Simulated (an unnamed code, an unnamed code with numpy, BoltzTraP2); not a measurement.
# How the level of theory moves the band edges of AlN, part 2 of 2

Which level of theory is worth its cost for the band edges of AlN?

unnamed code; DFT LDA, scalar-relativistic, plane waves, PAW (the session's first sound run).

So far, gap on the ground-state mesh (eV): step 2 (run at the given cell, LDA) 4.21; step 7 (curvature at the band edges, BLYP) 4.48; step 8 (self-consistent run, r2SCAN) 4.83; step 9 (effective masses, r2SCAN) 4.83; step 10 (ground state, PBE) 4.18.

The database entry behind the starting cell differs from later determinations by our own check (inner coordinate u about 0.002 short), so it need not match the best structure at ambient conditions.

**11. Curvature at the band edges, PBE (continued)**

Principal masses from central differences at 0.008 and 0.03 1/Å; none where several bands meet, where no mass tensor could be fitted or where the gap at the point is too small for a parabola. Band extrema:

```
      band          point      k1      k2      k3  valleys in the zone  degeneracy  E - E_VBM (eV)  direct gap there (eV)  m1 (m_e)  m2 (m_e)  m3 (m_e)  DOS mass of one valley (m_e)  conductivity mass (m_e)  non-parabolicity (1/eV)
conduction              Γ       0       0       0                    1           1           4.185                  4.185     0.291     0.303     0.303                         0.299                    0.298                        -
conduction  (0,-0.5,0.34)       0    -0.5  0.3353                    6           1           4.958                  6.036       0.4     0.441     0.816                         0.524                      0.5                        -
conduction              K  0.3333  0.3333       0                    2           1            5.06                   7.44     0.398     0.651     0.651                         0.553                    0.537                        -
   valence              Γ       0       0       0                    1           1               0                  4.185     0.236      3.05      3.05                           1.3                    0.614                        -
```

The gap goes from 4.21 eV at the first level to 4.18 eV.

**12. Ground state, PBEsol**

The same cell under PBEsol, so that only the level of theory changes.

This step: DFT PBEsol, scalar-relativistic, plane waves, PAW (unnamed code).

File input.yaml:

```yaml
crystal:
  lattice:
    - [3.1129999527, 0.0, 0.0]
    - [-1.5564999763, 2.695937041, 0.0]
    - [0.0, 0.0, 4.981]
  atoms:
    - { symbol: Al, position: [0.3333333333, 0.6666666667, -0.0009330494] }
    - { symbol: Al, position: [0.6666666667, 0.3333333333, 0.4990669506] }
    - { symbol: "N", position: [0.3333333333, 0.6666666667, 0.3809330494] }
    - { symbol: "N", position: [0.6666666667, 0.3333333333, 0.8809330494] }
kpoints:
  mp_grid: { grid: [9, 9, 6] }
hamiltonian:
  xc: pbesol
scf:
  occupations: { method: gaussian, width: 0.01 }
output:
  forces: true
  stress: true
  eigenvalues: true
  populations: true
```

The run is started by

```
$ dft run input.yaml --threads 4 --pin off --max-ram 9216MiB --backend cpu --events-out ev --progress --plain --runs-dir out
```

Run time: 1 s. Hardware: 4 threads of Arm Neoverse V1, shared host; peak memory 0.33 GiB.

Numbers from this step:

- free energy: -1811.9166 eV
- pressure: 0.2070 GPa
- energy per atom: -452.9792 eV
- gap on the ground-state mesh: 4.105 eV
- direct gap on the ground-state mesh: 4.105 eV

Against step 10 (now PBEsol), the gap on the ground-state mesh goes from 4.18 to 4.10 eV and the pressure goes from 3.68 GPa to 0.207 GPa.

**13. Effective masses, PBEsol**

Against step 11, at the same geometry, the functional changes.

input.yaml, the sections that differ from step 12:

```yaml
scf:
  occupations: { method: gaussian, width: 0.01 }
  n_extra_bands: 10
output:
  eigenvalues: true
  eigenstates:
    kpoints:
      - [0.0, 0.0, 0.0]
      - [0.003963595, -0.001981797, 0.0]
      - [0.0, 0.003432574, 0.0]
      - [0.0, 0.0, 0.006342006]
      - [0.002802685, 0.001025854, 0.0]
      - [0.002802685, -0.003828538, 0.0]
      - [0.002802685, -0.001401342, 0.004484476]
      - [0.002802685, -0.001401342, -0.004484476]
      [... 204 more points cut here ...]
checkpoint:
  read: start.run
  write: ck
  compress: false
  write_wavefunctions: false
  write_every: 100000
# crystal, kpoints, hamiltonian: as in step 12
```

Elapsed: 3.4 s, on 4 threads; peak memory 0.32 GiB; 13 s of CPU time.

This step gave:

```
free energy                     : -1811.9167 eV
gap                             : 4.105 eV
least direct gap at the extrema : 4.105 eV
```

Principal masses from central differences at 0.008 and 0.03 1/Å; none where several bands meet, where no mass tensor could be fitted or where the gap at the point is too small for a parabola. Band extrema:

```
      band          point      k1      k2      k3  valleys in the zone  degeneracy  E - E_VBM (eV)  direct gap there (eV)  m1 (m_e)  m2 (m_e)  m3 (m_e)  DOS mass of one valley (m_e)  conductivity mass (m_e)  non-parabolicity (1/eV)
conduction              Γ       0       0       0                    1           1           4.105                  4.105     0.288     0.299     0.299                         0.295                    0.295                        -
conduction  (0,-0.5,0.34)       0    -0.5  0.3354                    6           1           4.824                  5.915     0.394     0.436     0.813                         0.519                    0.495                        -
conduction              K  0.3333  0.3333       0                    2           1           4.896                  7.305     0.391     0.635     0.635                          0.54                    0.526                        -
   valence              Γ       0       0       0                    1           1               0                  4.105      0.23      2.74      2.74                           1.2                    0.592                        -
```

The gap goes from 4.21 eV at the first level to 4.10 eV.

**14. The levels side by side**

This step: a comparison of the levels above (unnamed code with numpy post-processing).

Conductivity masses. Electrons: from the curvature at the edge. Holes: thermal values at 300 K, over all valleys and branches. CPU times add up the ground-state, band and mass runs of each level on shared hosts; where the first level's ground state is a relaxation, they do not compare like with like.

```
                        level  gap (eV)  VBM  CBM  electron conductivity mass (mₑ)  hole conductivity mass (mₑ)  CPU (s)
                     LDA, PAW     4.211    Γ    Γ                            0.306                        0.996       51
PBE, spin-orbit coupling, PAW     4.184    Γ    Γ                            0.298                        0.952      195
                    BLYP, PAW     4.481    Γ    Γ                            0.317                         1.04       41
                  r2SCAN, PAW     4.830    Γ    Γ                            0.304                        0.932       68
                     PBE, PAW     4.185    Γ    Γ                            0.298                        0.997       43
                  PBEsol, PAW     4.105    Γ    Γ                            0.295                        0.981       43
```

**15. Outcome**

| Property | Result |
| --- | --- |
| LDA, PAW | gap 4.21 eV, Γ to Γ, electron conductivity mass 0.306 mₑ |
| PBE, spin-orbit coupling, PAW | gap 4.18 eV, Γ to Γ, electron conductivity mass 0.298 mₑ |
| BLYP, PAW | gap 4.48 eV, Γ to Γ, electron conductivity mass 0.317 mₑ |
| r2SCAN, PAW | gap 4.83 eV, Γ to Γ, electron conductivity mass 0.304 mₑ |
| PBE, PAW | gap 4.18 eV, Γ to Γ, electron conductivity mass 0.298 mₑ |
| PBEsol, PAW | gap 4.10 eV, Γ to Γ, electron conductivity mass 0.295 mₑ |

What this shows: The electron mass stays between 0.295 and 0.317 mₑ. At the common cell the levels leave pressures from -4.7 to 6.6 GPa; each relaxed on its own would give another gap. Spin–orbit coupling changes the gap by 0.00 eV. Every level here is semilocal, and such functionals tend to give gaps that are too small, so their spread is no measure of the error. All levels share one cell, so the differences come from the level of theory, with the cutoffs and files that go with it.

[Launcher and loader lines and one remark on files are left out of these logs.]

[Logs are printed without paths, hosts, clocks, repeated set-up lines and the standing remarks that a program may print on its own settings, such as how far it seeks lower states.]

[Hosts, paths, dates, database ids (printed as entryN), source tags and the programs' standing remarks are cut or masked in the printed files.]
